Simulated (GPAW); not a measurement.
# Derivative discontinuity of the GLLB-SC gap in 3R-WS₂ from a free-electron spread of the valence levels

The rhombohedral 3R form of WS₂ is a layered semiconductor with an indirect gap. Anyone who wants to inject electrons or holes into it needs the fundamental gap, the cost of adding an electron at one place and removing one at another. The gap between Kohn-Sham levels leaves out a part of that cost: the exchange-correlation potential jumps when an electron is added. The GLLB-SC potential has an explicit form for this jump, the derivative discontinuity Δₓ. How large is it here, if only the Kohn-Sham gap and the electron density are known?

| quantity | symbol | value | unit | origin |
| --- | --- | --- | --- | --- |
| volume of the cell | V | 53.23 | Å³ | from the cell |
| valence electrons in the cell: 1 W × 6 + 2 S × 6 | N | 18 | – | counted from the periodic table |
| origin of the cell | cell | measured (diffraction) | – | structure |
| k-point mesh of the calculation | k | 8×8×8 | – | setting of the run |
| Kohn-Sham gap of the GLLB-SC potential on the mesh | E_g^KS | 1.290 | eV | computed [1] |
| gap with LDA along the band path (indirect) | E_g^0 | 0.9355 | eV | computed [2] |

[1] Computed: GPAW 26.7.0, DFT, GLLB-SC with its derivative discontinuity, plane waves, PAW.

[2] Computed: GPAW 26.7.0, DFT, LDA, plane waves, PAW.

Constants: ħ^2/2m_0 = 3.81 eV Å²; e^2/4πε_0 = 14.4 eV Å; E_h = 27.211 eV.

Below, E_g without further label is the Kohn-Sham gap of the GLLB-SC potential.

## A student's solution

*The response part of the potential contains K√(ε_r − ε_i) for each filled level i. The reference ε_r lies at the valence top and moves up by E_g when an electron is added. Each level therefore contributes K√E_g, and the weights of the levels add up to one.*

K = 8√2/(3π²) × √27.211 eV = 8√2/(3π²) × 5.216 eV^(1/2) = 1.993 eV^(1/2)

Δₓ = K√E_g = 1.993 × √1.290 = 2.26 eV

*The fundamental gap is 1.290 + 2.26 = 3.55 eV.*

## Tutor's comments: deep levels hardly feel the shift

The constant K is right, and so is the sum of the weights. The error is in "each level therefore contributes K√E_g". That holds only for a level at the valence top. A level at depth d already has the root √d before the electron is added, and its root grows only to √(E_g + d).

The result itself gives a warning. The jump is larger than the gap it corrects, and the ratio K√E_g/E_g = K/√E_g grows without limit as the gap closes. For a level at finite depth and a small gap, the change of the root is about E_g/(2√d), which vanishes in proportion to the gap.

## Where the jump comes from

GLLB writes the response part of the exchange potential as a sum over filled states:

v_resp(r) = Σ_i K√(ε_r − ε_i) |ψ_i(r)|²/n(r)

The electron gas fixes K. There, in atomic units, v_resp = k_F/2π, and the average of √(ε_F − ε) over the Fermi sphere is 3πk_F/(16√2). Their quotient is K = 8√2/(3π²), in units of the root of a Hartree.

Moving ε_r from the valence top to the conduction bottom changes the potential. The expectation value of this change in the lowest empty state ψ_c is

Δₓ = K Σ_i w_i [√(E_g + d_i) − √d_i], with w_i = ∫ |ψ_c|² |ψ_i|²/n d³r

Because the |ψ_i|² add up to n, the w_i add up to one. Two approximations now replace the orbitals: all outer valence states get equal weight, and their depths are spread as in a free-electron band of width W, g(d) ∝ √(W − d).

## Density and band width

The cell holds 18 valence electrons:

n = N/V = 18/53.23 Å³ = 0.3382 Å⁻³

The same density sets the free-electron plasma energy. It does not enter Δₓ, but it is the quantity through which energy-loss spectroscopy would probe such an electron count:

ħω_p = √(8πn × e²/4πε₀ × ħ²/2m₀) = √(8.500 × 14.4 × 3.81) eV = 21.59 eV

The width follows from the Fermi energy of this density:

W = (ħ²/2m₀)(3π²n)^(2/3) = 3.81 × 10.01^(2/3) eV = 17.7 eV

## The jump, slice by slice

The student's 2.26 eV keeps a use as the upper bound Δ^max, reached if all the weight sat at d = 0. For the spread levels, the band is cut into six slices from aW to bW. Each slice holds the share (1 − a)^(3/2) − (1 − b)^(3/2) of the states, and the change of the root is taken at its middle. Products were formed before rounding, so a last digit may differ by one.

valence band cut into six slices of depth: share of the states, (1 − a)^{3/2} − (1 − b)^{3/2} for a slice from aW to bW, and the jump at its middle (from W and E_g):

| slice (a to b) | depth d (eV) | share | √(E_g + d) − √d | product |
| --- | --- | --- | --- | --- |
| 0 to 0.04 | 0.354 | 0.0594 | 0.687 | 0.0408 |
| 0.04 to 0.12 | 1.42 | 0.115 | 0.455 | 0.0524 |
| 0.12 to 0.25 | 3.27 | 0.176 | 0.327 | 0.0575 |
| 0.25 to 0.45 | 6.19 | 0.242 | 0.247 | 0.0597 |
| 0.45 to 0.7 | 10.2 | 0.244 | 0.196 | 0.0478 |
| 0.7 to 1 | 15.0 | 0.164 | 0.163 | 0.0268 |

The last column adds up to 0.285 eV^(1/2). Then

Δₓ = 1.993 × 0.285 = 0.568 eV

E_g^QP = E_g + Δₓ = 1.290 + 0.568 = 1.858 eV

Δₓ/E_g = 0.568/1.290 = 0.440

| step | symbol | value | unit |
| --- | --- | --- | --- |
| valence-electron density | n | 0.3382 | 1/Å³ |
| free-electron plasma energy | ħω_p | 21.59 | eV |
| constant in eV^(1/2) | K | 1.993 | eV^(1/2) |
| free-electron width of the valence band | W | 17.7 | eV |
| bound | Δ^max | 2.26 | eV |
| sum of the products | Σ | 0.285 | eV^(1/2) |
| derivative discontinuity | Δ_x | 0.568 | eV |
| fundamental gap | E_g^QP | 1.858 | eV |
| ratio to the Kohn-Sham gap | Δ_x/E_g^KS | 0.440 | – |

## Against the true orbitals

The reference is a computed value, not a measurement: the GLLB-SC discontinuity evaluated with the actual orbitals.

| quantity | this estimate | held against | unit | estimate less reference |
| --- | --- | --- | --- | --- |
| discontinuity, against the program's value from the true orbitals | 0.568 | 0.449 (a) | eV | +0.119 (+27 %) |
| gap, against the program's sum | 1.858 | 1.739 (a) | eV | +0.12 (+6.8 %) |

(a) Full calculation, as in [1].

The estimate of Δₓ is about a quarter too high. The smaller percentage for the gap is no second success, since the same 1.290 eV stands in both sums. Any mesh error in that value stands in both as well, so the comparison cannot reveal it. Nor does the comparison test GLLB-SC itself. A G₀W₀ calculation, a different route to the fundamental gap, was also run for this crystal but is left out here.

The program uses the same K and the same Kohn-Sham gap, so the miss must lie in the weights and depths. Dividing the reference by K gives a mean change of the root of 0.449/1.993, or roughly 0.23 eV^(1/2). In the slice table this falls between the entries for 6.19 and 10.2 eV, whereas the estimate's own mean falls between those for 3.27 and 6.19 eV. The true orbitals thus act as if the levels lay deeper.

Could the width alone be at fault? If E_g and W are both scaled by one factor, Δₓ scales as its root. The derivative of Δₓ with respect to E_g, K Σ share/(2√(E_g + d)), is about 0.4, which makes Δₓ vary roughly as E_g^0.9 and hence as W^(−0.4). To reach the reference, W would have to be nearly twice as large. The empty space between the layers makes the average density too low for the electrons inside them, which might suggest a wider band. The LDA levels do not bear this out: from the sulfur 3s states up to the valence top they span less than 17.7 eV. In this model a narrower band raises Δₓ, so correcting W would enlarge the miss and leave more for the weights to explain.

The equal weights are the more likely cause; this is argued, not shown. The lowest empty state is largely of tungsten 5d character and overlaps the filled 5s and 5p shells of the same atom. These lie far below the valence band, take up weight and return little jump. If they returned nothing, about a fifth of the weight would explain the miss; as they return something, the share must be larger.

## How far the estimate carries

Within GLLB-SC and on this mesh, the discontinuity of 3R-WS₂ is roughly half an electronvolt, well below the bound. The estimated sum of 1.858 eV carries the same two limits and is not an independent value of the fundamental gap. The simple spread is least reliable where the empty state overlaps mainly one group of levels. A narrow filled shell at the valence top pushes Δₓ towards the bound, and semicore shells pull it down, as seems to happen here. The resulting gap is also not the onset of strong light absorption: the gap is indirect, and strong absorption needs direct transitions, which lie higher in energy.

The next better calculation would keep the GLLB-SC potential, search for the band edges between the mesh points and include spin-orbit coupling. Along the LDA band path the conduction bottom lies between the points of an 8×8×8 mesh, so in LDA such a mesh misses the edge and gives too large a gap. The 1.290 eV of GLLB-SC is probably too large for the same reason; the search can only lower it or leave it unchanged. By how much is not settled here: an LDA calculation on the same mesh was run, but is left out. The two gaps in the first table, one from a path and one from a mesh, therefore do not differ by the potential alone. Spin-orbit coupling lowers the gap as well, in LDA by roughly 0.1 eV. In the estimate, Δₓ would follow downwards, by about 0.04 eV for each 0.1 eV taken off the gap.

Measured cost of this study's runs, whether or not they are used above (GPAW, WS2, 3 atoms, cutoff 450 eV), all on 4 MPI ranks of Arm Neoverse V2, shared host:

| run | level | k-mesh | bands | screening cutoff | frequencies | wall time |
| --- | --- | --- | --- | --- | --- | --- |
| SCF | LDA | 8×8×8 | – | – | – | 15 s |
| bands | LDA | – | – | – | – | 11 s |
| states at fixed density | LDA | 4×4×4 | 189 | – | – | 12 s |
| G0W0 | LDA | 4×4×4 | 29 | 39 eV | plasmon pole | 17 s |
| G0W0 | LDA | 4×4×4 | 83 | 78 eV | plasmon pole | 51 s |
| SCF | GLLB-SC | 8×8×8 | – | – | – | 20 s |
| G0W0 | LDA | 4×4×4 | – | 130 eV | plasmon pole | 3.5 min |
| G0W0 | LDA | 4×4×4 | 83 | 78 eV | full frequency | 66 s |
| states at fixed density | LDA | 6×6×6 | 39 | – | – | 15 s |
| G0W0 | LDA | 6×6×6 | 29 | 39 eV | plasmon pole | 1.7 min |

Each time is that of one step. Some steps read the files of earlier runs, which need not all be listed here.

[Starting structures of one or more of these runs were taken from the Crystallography Open Database.]
